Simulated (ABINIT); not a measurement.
# GaS (P6_3/mmc): G0W0 in ABINIT against the exchange cutoff, part 2 of 2

How does the gap of GaS (P6_3/mmc) converge in the exchange cutoff?

ABINIT 10.8.3; PBE and many-body steps on it, plane waves. Known limits of the many-body steps: not at the basis limit; exchange with frozen shells missing; no spin-orbit coupling; coarse k mesh.

So far. Step 2 (Screening, 3×3×1 mesh, 137 bands, screening to 106.1 eV): Local fields lower ε∞ by 13 %. On a Γ-centred mesh this coarse the value itself is usually too large, while a short band sum pulls it down.

## 5. 14.4 Ha

Level of this step: G0W0 on PBE, plane waves, norm-conserving pseudopotentials (ABINIT).

The self-energy is evaluated for the states that the input lists, and the levels follow from it, in one-shot runs by the linearised quasiparticle equation.

The input, run.abi:

```
acell 3*1.0 Angstrom
rprim 
  3.585000000019 -0.000000000004 0.000000000000
  -1.792500000006 3.104701072586 0.000000000000
  0.000000000000 0.000000000000 15.500000000000
ntypat 2
znucl 31 16
natom 8
typat 1 1 1 1 2 2 2 2
xred 
  0.333333333333 0.666666666667 0.170000000000
  0.666666666667 0.333333333333 0.670000000000
  0.333333333333 0.666666666667 0.330000000000
  0.666666666667 0.333333333333 0.830000000000
  0.333333333333 0.666666666667 0.600000000000
  0.666666666667 0.333333333333 0.100000000000
  0.333333333333 0.666666666667 0.900000000000
  0.666666666667 0.333333333333 0.400000000000
pp_dirpath "pseudos"
pseudos "Ga.upf, S.upf"
ecut 36
ngkpt 3 3 1
nshiftk 1
shiftk 0 0 0
kptopt 1
chksymbreak 0
istwfk *1
occopt 1
irdwfk 1
optdriver 4
nband 137
gwcalctyp 0
ecutsigx 14.4
symsigma 1
nkptgw 1
kptgw 
  0.0000000000 0.0000000000 0.0000000000
bdgw 
  36 40
ecuteps 3.9
irdscr 1
ppmodel 1
indata_prefix "in"
outdata_prefix "out"
tmpdata_prefix "tmp"
```

The run is started by

```sh
> OMP_NUM_THREADS=1 mpirun -n 8 abinit run.abi > log
```

The log of the run:

```text
.Version 10.8.3 of ABINIT. v10.8.2 released Aug 2026.

 Symmetries : space group P6_3/m m c (#194); Bravais hP (primitive hexag.)
[... echo of the input left out ...]
== DATASET  1 ==================================================================
-   mpi_nproc: 8, omp_nthreads: 1 (-1 if OMP is not activated)

--- !DatasetInfo
iteration_state: {dtset: 1, }
dimensions: {natom: 8, nkpt: 3, mband: 137, nsppol: 1, nspinor: 1, nspden: 1, mpw: 12039, }
cutoff_energies: {ecut:  36.0, pawecutdg:  -1.0, }
[...]
38   3.710 -13.127 -15.408   1.948   0.782  -0.278 -13.387  -0.260   3.449
       39   5.361 -12.227  -7.844  -3.605   0.796  -0.257 -11.608   0.619   5.979
       40   6.061 -12.630  -8.037  -3.662   0.790  -0.265 -11.894   0.736   6.798

== END DATASET(S) ==============================================================
================================================================================

 -outvars: echo values of variables after computation  --------
           etotal      0.0000000000E+00
            nband         137
             nkpt           3
          spgroup         194
 [... the other variables as echoed above ...]

 Calculation completed.
```

The job ended after 14 s (8 MPI ranks of AMD EPYC 7R43, shared host; peak memory 1.9 GiB; 1.8 min of CPU time).

Numbers from this step:

```
G0W0 gap on the points computed              : 2.530 eV
starting gap on the mesh                     : 1.651 eV
k of the valence top                         : 0, 0, 0
k of the conduction bottom                   : 0, 0, 0
least direct G0W0 gap on the computed points : 2.530 eV
```

The gap on the mesh goes from 1.65 eV to 2.53 eV, a correction of +0.88 eV.

## 6. 25.2 Ha

Changes to run.abi since step 5:

```diff
@@ -32,3 +32,3 @@
 gwcalctyp 0
-ecutsigx 14.4
+ecutsigx 25.2
 symsigma 1
```

The log of the run:

```text
.Version 10.8.3 of ABINIT. v10.8.2 released Aug 2026.

 Symmetries : space group P6_3/m m c (#194); Bravais hP (primitive hexag.)
[... echo of the input left out ...]
== DATASET  1 ==================================================================
-   mpi_nproc: 8, omp_nthreads: 1 (-1 if OMP is not activated)

--- !DatasetInfo
iteration_state: {dtset: 1, }
dimensions: {natom: 8, nkpt: 3, mband: 137, nsppol: 1, nspinor: 1, nspden: 1, mpw: 12039, }
cutoff_energies: {ecut:  36.0, pawecutdg:  -1.0, }
[...]
38   3.710 -13.127 -15.438   1.948   0.782  -0.278 -13.411  -0.284   3.426
       39   5.361 -12.227  -7.849  -3.605   0.796  -0.257 -11.612   0.615   5.976
       40   6.061 -12.630  -8.046  -3.662   0.790  -0.265 -11.902   0.729   6.790

== END DATASET(S) ==============================================================
================================================================================

 -outvars: echo values of variables after computation  --------
           etotal      0.0000000000E+00
            nband         137
             nkpt           3
          spgroup         194
 [... the other variables as echoed above ...]

 Calculation completed.
```

Elapsed: 15 s, on 8 MPI ranks; peak memory 1.9 GiB; 1.9 min of CPU time.

Numbers from this step:

- G0W0 gap on the points computed: 2.55 eV
- starting gap on the mesh: 1.651 eV
- k of the valence top: 0, 0, 0
- k of the conduction bottom: 0, 0, 0
- least direct G0W0 gap on the computed points: 2.55 eV

Against the run before, the gap moves by +0.020 eV.

## 7. 36 Ha

Changes to run.abi since step 6:

```diff
@@ -32,3 +32,3 @@
 gwcalctyp 0
-ecutsigx 25.2
+ecutsigx 36
 symsigma 1
```

The log of the run:

```text
.Version 10.8.3 of ABINIT. v10.8.2 released Aug 2026.

 Symmetries : space group P6_3/m m c (#194); Bravais hP (primitive hexag.)
[... echo of the input left out ...]
== DATASET  1 ==================================================================
-   mpi_nproc: 8, omp_nthreads: 1 (-1 if OMP is not activated)

--- !DatasetInfo
iteration_state: {dtset: 1, }
dimensions: {natom: 8, nkpt: 3, mband: 137, nsppol: 1, nspinor: 1, nspden: 1, mpw: 12039, }
cutoff_energies: {ecut:  36.0, pawecutdg:  -1.0, }
[...]
38   3.710 -13.127 -15.447   1.948   0.782  -0.278 -13.418  -0.291   3.419
       39   5.361 -12.227  -7.850  -3.605   0.796  -0.257 -11.613   0.614   5.975
       40   6.061 -12.630  -8.049  -3.662   0.790  -0.265 -11.904   0.727   6.788

== END DATASET(S) ==============================================================
================================================================================

 -outvars: echo values of variables after computation  --------
           etotal      0.0000000000E+00
            nband         137
             nkpt           3
          spgroup         194
 [... the other variables as echoed above ...]

 Calculation completed.
```

Wall time 17 s (8 MPI ranks); peak memory 1.9 GiB; 2.2 min of CPU time.

This step gave:

- G0W0 gap on the points computed: 2.556 eV
- starting gap on the mesh: 1.651 eV
- k of the valence top: 0, 0, 0
- k of the conduction bottom: 0, 0, 0
- least direct G0W0 gap on the computed points: 2.556 eV

Against the run before, the gap moves by +0.006 eV.

## 8. The runs together

Times are wall times on 8 MPI ranks of AMD EPYC 7R43, shared host, good to a factor of about two. A run's time includes the screening step that it read.

```tsv
run	mesh	bands	screening cutoff (eV)	DFT gap (eV)	gap on the mesh (eV)	direct (eV)	ε∞ used	time
3.6 Ha	3×3×1	137	106.1	1.651	2.815	2.815	9.67	96 s
7.2 Ha	3×3×1	137	106.1	1.651	2.582	2.582	9.67	97 s
14.4 Ha	3×3×1	137	106.1	1.651	2.530	2.530	9.67	98 s
25.2 Ha	3×3×1	137	106.1	1.651	2.550	2.550	9.67	99 s
36 Ha	3×3×1	137	106.1	1.651	2.556	2.556	9.67	1.7 min
```

## 9. Summary of results

```json
{"3.6 Ha": "2.815 eV", "7.2 Ha": "2.582 eV", "14.4 Ha": "2.530 eV", "25.2 Ha": "2.550 eV", "36 Ha": "2.556 eV", "known limits": "not at the basis limit; exchange with frozen shells missing; no spin-orbit coupling; coarse k mesh"}
```

The setting moved: exchange cutoff. From 3.6 Ha to 36 Ha the gap moves by −0.26 eV, not steadily: it passes through 2.53 eV. It holds to 0.03 eV from 7.2 Ha on. Bands and screening cutoff are coupled, so a series along one setting does not show full convergence. Below the screening cutoff the correlation part is cut too. Bands and cutoff are finite, so the gap is not at the basis limit. The miss can reach some tenths of an eV and take either sign; the mesh is an error of its own. In the G0W0 runs levels were corrected at 1 k point alone, so a gap called «on the mesh» is the least over those, and an edge elsewhere would be missed. The 3×3×1 mesh is coarse for this cell, which bears on the long-range parts of exchange and screening. The norm-conserving file of at least one element keeps a d shell over frozen s and p shells of the same row. Exchange with those shells is missing from the self-energy, an error of 0.3 to 0.9 eV in cases checked, whose sign depends on which edge lies on those atoms. The many-body steps are scalar-relativistic: spin-orbit coupling is not in them.

[Paths, hosts, dates, memory and timing lines, banners, echoed tables and standing remarks are left out of the program output.]

[Logs are printed without paths, hosts, clocks, repeated set-up lines and the standing remarks that a program may print on its own settings, such as how far it seeks lower states.]

[Runs of the session that timed out or met a known fault of the program may be left out.]

[Hosts, paths, dates, database ids (printed as entryN), source tags and the programs' standing remarks are cut or masked in the printed files.]

[G0W0 gaps are taken among the corrected bands and points alone; a level outside them can change the order at an edge.]

[Where the unnamed code stands beside ABINIT at settings called matched, ABINIT's density can come from a denser mesh and the files from another edition; pairs whose starting gaps differed by over 0.03 eV were left out, so agreement reads better than it is.]
